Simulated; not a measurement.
## Charge state 0 of F_O in SnO2 (P4_2/mnm)

One charge state (0) of a substitutional impurity in SnO2 (P4_2/mnm), run in a cell of 72 host atoms with 1 O taken out and 1 F put in.

Method: plane-wave PAW DFT, r2SCAN; relaxation and single points of a defect supercell.

In doubt: warnings of the run leave room for a lower electronic state, so energies may not be the lowest and differences between runs may mislead.

**1. The starting structure**

The cell holds 72 atoms: 24 Sn, 47 O and 1 F. Its edges and angles: a = 9.516 Å, b = 9.516 Å, c = 9.602 Å, α = 90.0°, β = 90.0°, γ = 90.0°. It derives from SnO2 (space group P4_2/mnm). Nearest the centre at fractional (0.403, 0.597, 0.500): F28 at 0.00 Å, Sn25 at 2.06 Å, Sn62 at 2.07 Å, Sn68 at 2.07 Å, O45 at 2.61 Å, O65 at 2.92 Å, O71 at 2.92 Å, O30 at 2.92 Å.

Known beforehand: the electronic dielectric constant, (4.60, 4.60, 4.91), and the static one, (13.48, 13.48, 10.42), from a response run on this crystal (DFPT, PBEsol) at that run's own cell.

The cell's shortest repeat is 9.5 Å.

The total moment is held at 1 μB.

**2. Relaxing the atoms, r2SCAN**

Each atom starts 0.05 Å or so off its site in a random direction: a symmetric start keeps its symmetry, and would miss off-centre moves and Jahn–Teller distortions. Forces are taken at one point at (¼, ¼, ¼). The electron count is odd, so at least one spin is unpaired; this run locks the moment at 1 μB.

The input, q0_M1.relax/input.yaml:

```yaml
crystal:
  lattice:
    - [9.51550307, 0.0, 0.0]
    - [0.0, 9.51550307, 0.0]
    - [0.0, 0.0, 9.60204439]
  atoms:
    - { symbol: Sn, position: [0.25, 0.25, 0.16666667] }
    - { symbol: Sn, position: [0.0, 0.0, 0.0] }
    - { symbol: O, position: [0.09702862, 0.40297138, 0.16666667] }
    - { symbol: O, position: [0.40297138, 0.09702862, 0.16666667] }
    - { symbol: O, position: [0.15297138, 0.15297138, 0.0] }
    - { symbol: O, position: [0.34702862, 0.34702862, 0.0] }
    - { symbol: Sn, position: [0.25, 0.25, 0.5] }
    - { symbol: Sn, position: [0.0, 0.0, 0.33333333] }
    - { symbol: O, position: [0.09702862, 0.40297138, 0.5] }
    - { symbol: O, position: [0.40297138, 0.09702862, 0.5] }
    - { symbol: O, position: [0.15297138, 0.15297138, 0.33333333] }
    - { symbol: O, position: [0.34702862, 0.34702862, 0.33333333] }
    - { symbol: Sn, position: [0.25, 0.25, 0.83333333] }
    - { symbol: Sn, position: [0.0, 0.0, 0.66666667] }
    - { symbol: O, position: [0.09702862, 0.40297138, 0.83333333] }
    - { symbol: O, position: [0.40297138, 0.09702862, 0.83333333] }
    - { symbol: O, position: [0.15297138, 0.15297138, 0.66666667] }
    - { symbol: O, position: [0.34702862, 0.34702862, 0.66666667] }
    - { symbol: Sn, position: [0.25, 0.75, 0.16666667] }
    - { symbol: Sn, position: [0.0, 0.5, 0.0] }
    - { symbol: O, position: [0.09702862, 0.90297138, 0.16666667] }
    - { symbol: O, position: [0.40297138, 0.59702862, 0.16666667] }
    - { symbol: O, position: [0.15297138, 0.65297138, 0.0] }
    - { symbol: O, position: [0.34702862, 0.84702862, 0.0] }
    - { symbol: Sn, position: [0.25, 0.75, 0.5] }
    - { symbol: Sn, position: [0.0, 0.5, 0.33333333] }
    - { symbol: O, position: [0.09702862, 0.90297138, 0.5] }
    - { symbol: F, position: [0.40297138, 0.59702862, 0.5] }
    - { symbol: O, position: [0.15297138, 0.65297138, 0.33333333] }
    - { symbol: O, position: [0.34702862, 0.84702862, 0.33333333] }
    - { symbol: Sn, position: [0.25, 0.75, 0.83333333] }
    - { symbol: Sn, position: [0.0, 0.5, 0.66666667] }
    - { symbol: O, position: [0.09702862, 0.90297138, 0.83333333] }
    - { symbol: O, position: [0.40297138, 0.59702862, 0.83333333] }
    - { symbol: O, position: [0.15297138, 0.65297138, 0.66666667] }
    - { symbol: O, position: [0.34702862, 0.84702862, 0.66666667] }
    - { symbol: Sn, position: [0.75, 0.25, 0.16666667] }
    - { symbol: Sn, position: [0.5, 0.0, 0.0] }
    - { symbol: O, position: [0.59702862, 0.40297138, 0.16666667] }
    - { symbol: O, position: [0.90297138, 0.09702862, 0.16666667] }
    - { symbol: O, position: [0.65297138, 0.15297138, 0.0] }
    - { symbol: O, position: [0.84702862, 0.34702862, 0.0] }
    - { symbol: Sn, position: [0.75, 0.25, 0.5] }
    - { symbol: Sn, position: [0.5, 0.0, 0.33333333] }
    - { symbol: O, position: [0.59702862, 0.40297138, 0.5] }
    - { symbol: O, position: [0.90297138, 0.09702862, 0.5] }
    - { symbol: O, position: [0.65297138, 0.15297138, 0.33333333] }
    - { symbol: O, position: [0.84702862, 0.34702862, 0.33333333] }
    - { symbol: Sn, position: [0.75, 0.25, 0.83333333] }
    - { symbol: Sn, position: [0.5, 0.0, 0.66666667] }
    - { symbol: O, position: [0.59702862, 0.40297138, 0.83333333] }
    - { symbol: O, position: [0.90297138, 0.09702862, 0.83333333] }
    - { symbol: O, position: [0.65297138, 0.15297138, 0.66666667] }
    - { symbol: O, position: [0.84702862, 0.34702862, 0.66666667] }
    - { symbol: Sn, position: [0.75, 0.75, 0.16666667] }
    - { symbol: Sn, position: [0.5, 0.5, 0.0] }
    - { symbol: O, position: [0.59702862, 0.90297138, 0.16666667] }
    - { symbol: O, position: [0.90297138, 0.59702862, 0.16666667] }
    - { symbol: O, position: [0.65297138, 0.65297138, 0.0] }
    - { symbol: O, position: [0.84702862, 0.84702862, 0.0] }
    - { symbol: Sn, position: [0.75, 0.75, 0.5] }
    - { symbol: Sn, position: [0.5, 0.5, 0.33333333] }
    - { symbol: O, position: [0.59702862, 0.90297138, 0.5] }
    - { symbol: O, position: [0.90297138, 0.59702862, 0.5] }
    - { symbol: O, position: [0.65297138, 0.65297138, 0.33333333] }
    - { symbol: O, position: [0.84702862, 0.84702862, 0.33333333] }
    - { symbol: Sn, position: [0.75, 0.75, 0.83333333] }
    - { symbol: Sn, position: [0.5, 0.5, 0.66666667] }
    - { symbol: O, position: [0.59702862, 0.90297138, 0.83333333] }
    - { symbol: O, position: [0.90297138, 0.59702862, 0.83333333] }
    - { symbol: O, position: [0.65297138, 0.65297138, 0.66666667] }
    - { symbol: O, position: [0.84702862, 0.84702862, 0.66666667] }
  host:
    repeats: [2, 2, 3]
    atoms:
      - { symbol: Sn, position: [0.5, 0.5, 0.5] }
      - { symbol: Sn, position: [0.0, 0.0, 0.0] }
      - { symbol: O, position: [0.19405723, 0.80594277, 0.5] }
      - { symbol: O, position: [0.80594277, 0.19405723, 0.5] }
      - { symbol: O, position: [0.30594277, 0.30594277, 0.0] }
      - { symbol: O, position: [0.69405723, 0.69405723, 0.0] }
basis:
  ecutwfc: 500
  xc_grid: 2
hamiltonian:
  xc: r2scan
  pseudopotentials: { kind: paw, paw: { folder: soft_1 } }
kpoints:
  mp_grid: { grid: [1, 1, 1], shift: [0.25, 0.25, 0.25] }
magnetization:
  spin_polarized: true
  initial_magnetization: 1
  spin_locking: { lock_magnetization: hard }
scf:
  occupations: { method: fixed }
  max_iter: 60
output:
  forces: true
  charged_corrections:
    epsilon: [4.6, 4.6, 4.91]
    static_epsilon: [13.48, 13.48, 10.42]
    defect_position: [0.402971, 0.597029, 0.5]
relax:
  f_tol: 0.02
  max_steps: 80
  random_displacement: { amplitude: 0.05, seed: 5352 }
checkpoint:
  write: "../q0_M1.relax.run"
  compress: false
  write_wavefunctions: true
  write_every: 100000
```

The run is started by

```bash
> dft run input.yaml --threads 4 --pin off --max-ram 15073MiB --backend cpu --events-out ev --progress --plain --runs-dir out
```

Numbers of over 12 decimals in the logs are rounded to 6 here.

Output:

```text
[... repeated set-up lines and file paths are left out, and long positions are rounded to six places ...]
Warning: This run holds its total moment fixed (magnetization.spin_locking.lock_magnetization: hard) and mixes its density by anderson or broyden (scf.mixing.algorithm, typed or taken by auto). [...]
Engine: dft, aarch64-unknown-linux-gnu
Pseudopotentials: kind: paw
Pseudopotential: Sn, paw, valence charge 14, recommended cutoff 500 eV (meta_gga), soft_1/Sn.paw
Pseudopotential: O, paw, valence charge 6, recommended cutoff 500 eV (meta_gga), soft_1/O.paw
Pseudopotential: F, paw, valence charge 7, recommended cutoff 500 eV (meta_gga), soft_1/F.paw
Functional definition: r2SCAN
  parameter k0 = 0.174
  parameter k1 = 0.065
  parameter a1 = 4.9479
  exchange = r2scan_x(k0 = k0, k1 = k1, a1 = a1)
  correlation = r2scan_c
Crystal: 72 atoms, lattice volume = 869.415 Å³
Basis set: ecut = 500 eV, 22119 PW (Γ), exchange–correlation on 144×144×144 points (8 copies of the dense FFT grid, shifted against one another)
Bands: 385, of which v1, the nominal top of the filled ones, is band 313 counted from 1 (312 counted from 0)
Symmetry: 1 space group operations
k-points: 1
Non-local potential: Sn, projectors of the file, l = 0: 2, l = 1: 2, l = 2: 2, l = 3: 1
Non-local potential: O, projectors of the file, l = 0: 2, l = 1: 2, l = 2: 1
Non-local potential: F, projectors of the file, l = 0: 2, l = 1: 2, l = 2: 1
PAW form: soft (Blöchl's): semilocal exchange-correlation on the pseudo side does not see the compensation charge
PAW frozen core: Sn, regenerated for the run's functional (the file was generated under x = pbe(κ = 0.804, μ = 0.219515), c = pbe(β = 0.066725))
PAW frozen core: O, regenerated for the run's functional (the file was generated under x = pbe(κ = 0.804, μ = 0.219515), c = pbe(β = 0.066725))
PAW frozen core: F, regenerated for the run's functional (the file was generated under x = pbe(κ = 0.804, μ = 0.219515), c = pbe(β = 0.066725))
PAW one-centre angular grid: Sn, 590 points (default); XC on 160 Gauss nodes
PAW one-centre angular grid: O, 302 points (default); XC on 160 Gauss nodes
PAW one-centre angular grid: F, 302 points (default); XC on 160 Gauss nodes
Initial density: superposition of atomic densities (chi_scale 0.1, normalization cell, long waves kept (reshape's long-wave potential 0.31 eV rms))
Starting moments: Σ|m| = 1 μB on 72 of 72 sites
Initial wavefunctions: pseudopotential atomic-orbital guess
Functional: x = r2scan, c = r2scan; τ floored in thin density (d = 2e-4 eV/Å³)
SCF iter   1: F=—  HF=-172479.219295 eV  |F-HF|=—  |Δ(HF+E_count)|=         —  Δρ=4.78e-2 (↑4.69e-2 ↓4.78e-2)  dr2=7.59e1  dr2_τ=1.68e0  dr2_m=5.27e-3  M=1.000 μB ∫|m|=1.014 μB  β_m=1.20  ethr=3.10e-3  ⟨swp⟩=4.0  Hψ=2459  notcnv=0  defer=140
preconditioner: auto → Resta (q_TF=auto, 2.582 Å⁻¹)  ε∞=3.2  [insulator: Δε(μ)=1.150 eV  Ē_g=21.151 eV  n_scr=250 (ndim 8)  ℏωp=31.5 eV  f_vac=0.000  ε∞_Penn≈3.2]
spin=Collinear: Resta preconditioning applied to the charge; magnetization (m = ρ↑ − ρ↓) channel mixes plain (no charge-response kernel on spin).
SCF iter   2: F=—  HF=-172469.775446 eV  |F-HF|=—  |Δ(HF+E_count)|=    9.44e0  Δρ=2.73e-2 (↑2.73e-2 ↓2.72e-2)  dr2=2.26e1  dr2_τ=1.69e-1  dr2_m=7.44e-4  M=1.000 μB ∫|m|=1.057 μB  β_m=1.20  ethr=3.10e-3  ⟨swp⟩=3.0  Hψ=1473  notcnv=0  defer=137  κ⁻¹=1.0e0(r=1)
SCF iter   3: F=—  HF=-172468.717522 eV  |F-HF|=—  |Δ(HF+E_count)|=    1.06e0  Δρ=1.57e-2 (↑1.56e-2 ↓1.57e-2)  dr2=5.44e0  dr2_τ=6.14e-2  dr2_m=5.54e-4  M=1.000 μB ∫|m|=1.070 μB  β_m=1.20  ethr=3.10e-3  ⟨swp⟩=4.0  Hψ=1402  notcnv=0  defer=137  κ⁻¹=8.0e-2(r=2)
SCF iter   4: F=—  HF=-172468.857687 eV  |F-HF|=—  |Δ(HF+E_count)|=   1.40e-1  Δρ=7.25e-3 (↑7.25e-3 ↓7.23e-3)  dr2=8.28e-1  dr2_τ=1.95e-2  dr2_m=2.17e-4  M=1.000 μB ∫|m|=1.078 μB  β_m=1.20  ethr=8.70e-4  ⟨swp⟩=3.0  Hψ=1473  notcnv=0  defer=141  κ⁻¹=1.0e-2(r=3)
SCF iter   5: F=—  HF=-172468.926677 eV  |F-HF|=—  |Δ(HF+E_count)|=   6.90e-2  Δρ=1.92e-3 (↑1.92e-3 ↓1.92e-3)  dr2=8.30e-2  dr2_τ=1.65e-3  dr2_m=1.42e-4  M=1.000 μB ∫|m|=1.080 μB  β_m=1.20  ethr=1.33e-4  ⟨swp⟩=2.5  Hψ=1366  notcnv=0  defer=141  κ⁻¹=1.3e-3(r=4)
SCF iter   6: F=—  HF=-172468.952350 eV  |F-HF|=—  |Δ(HF+E_count)|=   2.57e-2  Δρ=9.24e-4 (↑8.95e-4 ↓9.24e-4)  dr2=1.65e-2  dr2_τ=3.72e-4  dr2_m=4.45e-5  M=1.000 μB ∫|m|=1.079 μB  β_m=1.20  ethr=1.33e-5  ⟨swp⟩=2.5  Hψ=1265  notcnv=0  defer=141  κ⁻¹=2.0e-4(r=5)
SCF iter   7: F=—  HF=-172468.959365 eV  |F-HF|=—  |Δ(HF+E_count)|=   7.02e-3  Δρ=3.47e-4 (↑3.47e-4 ↓3.21e-4)  dr2=1.85e-3  dr2_τ=4.67e-5  dr2_m=2.85e-5  M=1.000 μB ∫|m|=1.077 μB  β_m=1.20  ethr=2.64e-6  ⟨swp⟩=3.0  Hψ=1266  notcnv=0  defer=141  κ⁻¹=2.8e-5(r=6)
SCF iter   8: F=—  HF=-172468.960974 eV  |F-HF|=—  |Δ(HF+E_count)|=   1.61e-3  Δρ=1.85e-4 (↑1.80e-4 ↓1.85e-4)  dr2=6.48e-4  dr2_τ=1.30e-5  dr2_m=2.84e-6  M=1.000 μB ∫|m|=1.078 μB  β_m=1.20  ethr=2.96e-7  ⟨swp⟩=2.0  Hψ=1055  notcnv=0  defer=141  κ⁻¹=8.6e-6(r=7)
SCF iter   9: F=—  HF=-172468.961203 eV  |F-HF|=—  |Δ(HF+E_count)|=   2.29e-4  Δρ=5.94e-5 (↑5.55e-5 ↓5.94e-5)  dr2=7.97e-5  dr2_τ=1.29e-6  dr2_m=2.84e-7  M=1.000 μB ∫|m|=1.078 μB  β_m=1.20  ethr=1.04e-7  ⟨swp⟩=2.5  Hψ=1247  notcnv=0  defer=141  κ⁻¹=8.2e-7(r=8)
SCF iter  10: F=—  HF=-172468.961213 eV  |F-HF|=—  |Δ(HF+E_count)|=   1.04e-5  Δρ=2.45e-5 (↑2.45e-5 ↓2.28e-5)  dr2=1.26e-5  dr2_τ=2.53e-7  dr2_m=1.26e-7  M=1.000 μB ∫|m|=1.078 μB  β_m=1.20  ethr=1.28e-8  ⟨swp⟩=2.0  Hψ=1154  notcnv=0  defer=141  κ⁻¹=1.2e-6(r=8)
SCF iter  11: F=-172468.961216 eV  HF=-172468.961216 eV  |F-HF|=1.48e-7  |Δ(HF+E_count)|=   2.60e-6  Δρ=1.33e-5 (↑1.33e-5 ↓1.32e-5)  dr2=2.82e-6  dr2_τ=9.16e-8  dr2_m=7.80e-9  M=1.000 μB ∫|m|=1.078 μB  ethr=1.60e-9  ⟨swp⟩=4.0  Hψ=2198  notcnv=0
SCF 1 converged in 11 iterations: F = -172468.961216 eV  dr2 = 2.82e-6
  greatest PAW one-centre occupation: 0.996 electrons in one spin orbital (limit 2), on the Sn atom at site 24 (counted from 0), in its partial waves of l = 2
relax step   1: F+E_penalty+E_count = -172468.96121595 eV  Δ(F+E_penalty+E_count) = +0.000e0 eV  max|allowed force component| = 4.342e0 eV/Å  Δτ_max = 0.0000 Å  (11 SCF iters, dr2 threshold 1.00e-5 eV, accepted)
[... the SCF cycles and remarks between the steps are left out from here to the last step ...]
relax step   2: F+E_penalty+E_count = -172471.06652845 eV  Δ(F+E_penalty+E_count) = -2.105e0 eV  max|allowed force component| = 7.863e-1 eV/Å  Δτ_max = 0.1456 Å  (8 SCF iters, dr2 threshold 1.00e-4 eV, accepted)
relax step   3: F+E_penalty+E_count = -172471.42455318 eV  Δ(F+E_penalty+E_count) = -3.580e-1 eV  max|allowed force component| = 3.056e-1 eV/Å  Δτ_max = 0.0627 Å  (7 SCF iters, dr2 threshold 3.86e-5 eV, accepted)
relax step   4: F+E_penalty+E_count = -172471.43493069 eV  Δ(F+E_penalty+E_count) = -1.038e-2 eV  max|allowed force component| = 5.344e-2 eV/Å  Δτ_max = 0.0363 Å  (7 SCF iters, dr2 threshold 5.84e-6 eV, accepted)
SCF iter   1: F=—  HF=-172471.433067 eV  |F-HF|=—  |Δ(HF+E_count)|=         —  Δρ=1.99e-4 (↑1.99e-4 ↓1.99e-4)  dr2=6.17e-4  dr2_τ=1.60e-3  dr2_m=6.45e-7  M=1.000 μB ∫|m|=1.074 μB  β_m=1.20  ethr=1.21e-6  ⟨swp⟩=5.0  Hψ=1727  notcnv=0  defer=141
SCF iter   2: F=—  HF=-172471.434285 eV  |F-HF|=—  |Δ(HF+E_count)|=   1.22e-3  Δρ=1.25e-4 (↑1.24e-4 ↓1.25e-4)  dr2=2.41e-4  dr2_τ=6.60e-6  dr2_m=2.53e-8  M=1.000 μB ∫|m|=1.074 μB  β_m=1.20  ethr=9.87e-8  ⟨swp⟩=2.0  Hψ=1465  notcnv=0  defer=141  κ⁻¹=1.0e0(r=1)
SCF iter   3: F=—  HF=-172471.434279 eV  |F-HF|=—  |Δ(HF+E_count)|=   5.81e-6  Δρ=6.72e-5 (↑6.72e-5 ↓6.72e-5)  dr2=7.07e-5  dr2_τ=2.10e-6  dr2_m=9.43e-9  M=1.000 μB ∫|m|=1.074 μB  β_m=1.20  ethr=3.86e-8  ⟨swp⟩=2.0  Hψ=1152  notcnv=0  defer=137  κ⁻¹=3.3e-2(r=2)
SCF iter   4: F=—  HF=-172471.435371 eV  |F-HF|=—  |Δ(HF+E_count)|=   1.09e-3  Δρ=1.88e-5 (↑1.87e-5 ↓1.88e-5)  dr2=8.65e-6  dr2_τ=1.36e-7  dr2_m=2.74e-9  M=1.000 μB ∫|m|=1.074 μB  β_m=1.20  ethr=1.13e-8  ⟨swp⟩=2.0  Hψ=1226  notcnv=0  defer=137  κ⁻¹=7.4e-4(r=3)
SCF iter   5: F=—  HF=-172471.435374 eV  |F-HF|=—  |Δ(HF+E_count)|=   3.03e-6  Δρ=8.23e-6 (↑8.23e-6 ↓8.03e-6)  dr2=1.93e-6  dr2_τ=1.96e-8  dr2_m=5.06e-9  M=1.000 μB ∫|m|=1.074 μB  β_m=1.20  ethr=1.38e-9  ⟨swp⟩=2.0  Hψ=1153  notcnv=0  defer=137  κ⁻¹=2.5e-4(r=4)
SCF iter   6: F=—  HF=-172471.435374 eV  |F-HF|=—  |Δ(HF+E_count)|=   1.86e-7  Δρ=2.56e-6 (↑2.43e-6 ↓2.56e-6)  dr2=1.40e-7  dr2_τ=2.54e-9  dr2_m=1.84e-9  M=1.000 μB ∫|m|=1.074 μB  β_m=1.20  ethr=3.08e-10  ⟨swp⟩=2.0  Hψ=1242  notcnv=0  defer=137  κ⁻¹=8.1e-5(r=5)
SCF iter   7: F=-172471.435374 eV  HF=-172471.435374 eV  |F-HF|=5.59e-8  |Δ(HF+E_count)|=   5.10e-8  Δρ=1.56e-6 (↑1.55e-6 ↓1.56e-6)  dr2=4.02e-8  dr2_τ=9.14e-10  dr2_m=2.40e-10  M=1.000 μB ∫|m|=1.074 μB  ethr=1.60e-11  ⟨swp⟩=3.5  Hψ=2029  notcnv=0
SCF 5 converged in 7 iterations: F = -172471.435374 eV  dr2 = 4.02e-8
relax step   5: F+E_penalty+E_count = -172471.43537393 eV  Δ(F+E_penalty+E_count) = -4.432e-4 eV  max|allowed force component| = 1.558e-2 eV/Å  Δτ_max = 0.0090 Å  (7 SCF iters, accepted)
NSCF: frozen V_eff on 1 k-points
the band table was solved once a step of the walk had ended and its energy, with any forces and stress, was formed, with the checks that follow a solve (3357 applications of the Hamiltonian). They found nothing against the state; [...]
iter 1 solved again at ethr=6.44e-12 eV; its pass at ethr=3.10e-3 eV (dr2=4.03e-8 eV) is discarded
SCF iter   1: F=—  HF=-172471.435374 eV  |F-HF|=—  |Δ(HF+E_count)|=         —  Δρ=1.56e-6 (↑1.55e-6 ↓1.56e-6)  dr2=4.03e-8  dr2_τ=9.12e-10  dr2_m=2.41e-10  M=1.000 μB ∫|m|=1.074 μB  β_m=1.20  ethr=6.44e-12  ⟨swp⟩=1.0  Hψ=2138  notcnv=0
SCF iter   2: F=-172471.435374 eV  HF=-172471.435374 eV  |F-HF|=3.11e-8  |Δ(HF+E_count)|=   3.00e-8  Δρ=1.18e-6 (↑1.18e-6 ↓1.18e-6)  dr2=2.52e-8  dr2_τ=5.10e-10  dr2_m=8.33e-12  M=1.000 μB ∫|m|=1.074 μB  ethr=6.44e-12  ⟨swp⟩=3.0  Hψ=1549  notcnv=0
SCF 6 converged in 2 iterations: F = -172471.435374 eV  dr2 = 2.52e-8
NSCF: frozen V_eff on 1 k-points
the band table was solved once a step of the walk had ended and its energy, with any forces and stress, was formed, with the checks that follow a solve (2450 applications of the Hamiltonian). They found nothing against the state; [...]
SCF converged after 2 iterations
Stability not checked: this state was not tested for a lower state beside it, because the mixer in use, unlike msr1, does not test its closes by its own steps (another_mixer; see scf.mixing.algorithm and scf.lower_state_search)
Magnetization: 1.0000 μB (313.0000 up, 312.0000 down)
Absolute magnetization: 1.0557 μB (∫|ρ↑−ρ↓|, with the PAW one-centre terms)
Spin contamination: 0.0002 ħ² per cell (⟨S²⟩ above its minimum at these occupations)
Per-site moments (μB) at R_I (Å): [(0.00787434, 0.847729), (0.0062851, 0.847767), (0.00672494, 0.847729), [... 69 left out ...]
Free energy (F): -172471.435374 eV
Harris-Foulkes:  -172471.435374 eV  (|F-HF|=3.11e-8)
Internal energy: -172471.435374 eV  (E = F + TS)
E sigma→0 (E₀):  -172471.435374 eV
Fermi energy:    11.693353 (↑ 11.693353, ↓ 8.762609) eV
--- Per-component energies (eV) ---
  E_band       = -1945.878248
  E_kinetic    = 12292.855047
  E_local      = -38471.734249  (includes V_loc(G=0)·N_el)
  E_nonlocal   = 6010.465002
  E_hartree    = 17544.805996
  E_xc         = -6164.544547
  E_vxc        = -6926.691687  (∫ρ·V_xc dr)
  E_paw        = -113561.513251  (= ΣΔE_a)
  E_vpaw       = -10375.739962  (= ΣTr[D̂ρ^β])
  E_aug_tail   = 0.014803  (compensation charges beyond the density's cutoff)
  E_vtau       = 435.340811  (kinetic-family band-sum trace: ∫τ·v_τ [+ j·A + Jᵃ·Aᵃ] dr)
  E_ewald      = -50137.899259
  E_core_change = 16.115084  (= ΣΔE_core)
  E_smearing   = -0.000000  (= −TS)
  E_closure    = -0.000000  (closes the sum)
  Σ components = -172471.435374   (vs F -172471.435374, Δ=0.00e0)
--- Forces (eV/Å), atoms counted from 1 ---
  atom   1  Sn    -0.00062302     0.00088677     0.00105333
  atom   2  Sn    -0.00032160    -0.00009187    -0.00017103
  [... 22 atoms left out ...]
  atom  25  Sn     0.01422801    -0.01429068     0.00027110
  [... 2 atoms left out ...]
  atom  28  F     -0.01550119     0.01500195    -0.00132811
  atom  29  O     -0.00171409    -0.00084595     0.00052217
  [... 5 atoms left out ...]
  atom  35  O     -0.00338265    -0.00013201     0.00307979
  atom  36  O     -0.00028232     0.00126086    -0.00174635
  [... 8 atoms left out ...]
  atom  45  O      0.00045622     0.00009067    -0.00113257
  [... 16 atoms left out ...]
  atom  62  Sn     0.00234239    -0.00255540    -0.01376598
  [... 2 atoms left out ...]
  atom  65  O     -0.00180475    -0.00041476     0.00458955
  [... 2 atoms left out ...]
  atom  68  Sn     0.00226593    -0.00290236     0.01383401
  [... 2 atoms left out ...]
  atom  71  O      0.00004891    -0.00104578     0.00048945
  [... 1 atom left out ...]
  max |Σ_I F_I| component: 2.12e-3 eV/Å
--- Band table (eV) ---
  k-point 0 ↑: bands = ["-16.4065", "-12.8296", "-12.7199", "-12.6733", [... 377 left out ...] "20.8799", "20.8884", "20.9084", "20.9707"]
  k-point 0 ↓: bands = ["-16.3952", "-12.8166", "-12.7089", "-12.6606", [... 377 left out ...] "20.9194", "20.9280", "20.9508", "21.0103"]
--- Relaxed structure (5 steps of the walk, 5 accepted, 0 SCFs on fresh bases) ---
  F+E_penalty+E_count = -172471.43537393 eV   max|allowed force component| = 1.558e-2 eV/Å
  atoms:
    - { symbol: Sn, position: [0.249304, 0.250313, 0.166598] }
    - { symbol: Sn, position: [0.002541, -0.002899, 2.97628873847009e-5] }
    [... 22 atoms left out ...]
    - { symbol: Sn, position: [0.239182, 0.760465, 0.500064] }
    [... 2 atoms left out ...]
    - { symbol: F, position: [0.401169, 0.598498, 0.500081] }
    - { symbol: O, position: [0.155021, 0.651611, 0.336051] }
    [... 5 atoms left out ...]
    - { symbol: O, position: [0.155130, 0.651525, 0.663751] }
    - { symbol: O, position: [0.348037, 0.844625, 0.664078] }
    [... 8 atoms left out ...]
    - { symbol: O, position: [0.594318, 0.405299, 0.500060] }
    [... 16 atoms left out ...]
    - { symbol: Sn, position: [0.507790, 0.491852, 0.325933] }
    [... 2 atoms left out ...]
    - { symbol: O, position: [0.649496, 0.652195, 0.334508] }
    [... 2 atoms left out ...]
    - { symbol: Sn, position: [0.507777, 0.491856, 0.674185] }
    [... 2 atoms left out ...]
    - { symbol: O, position: [0.649420, 0.652278, 0.665182] }
    [... 1 atom left out ...]
```

Run time: 5.2 min. Hardware: 4 threads of Arm Neoverse V2, shared host; peak memory 4.9 GiB.

[end of part 1 of 2]

[Logs are printed without paths, hosts, clocks, repeated set-up lines and the standing remarks that a program may print on its own settings, such as how far it seeks lower states.]

[Hosts, paths, dates, database ids (printed as entryN), source tags and the programs' standing remarks are cut or masked in the printed files.]

[A defect's name tells the site on which it was built; relaxed atoms can leave that site.]

[For some hosts the program warned that the k-mesh of the response run may be too coarse for force constants and the static dielectric constant; such warnings are not shown here.]
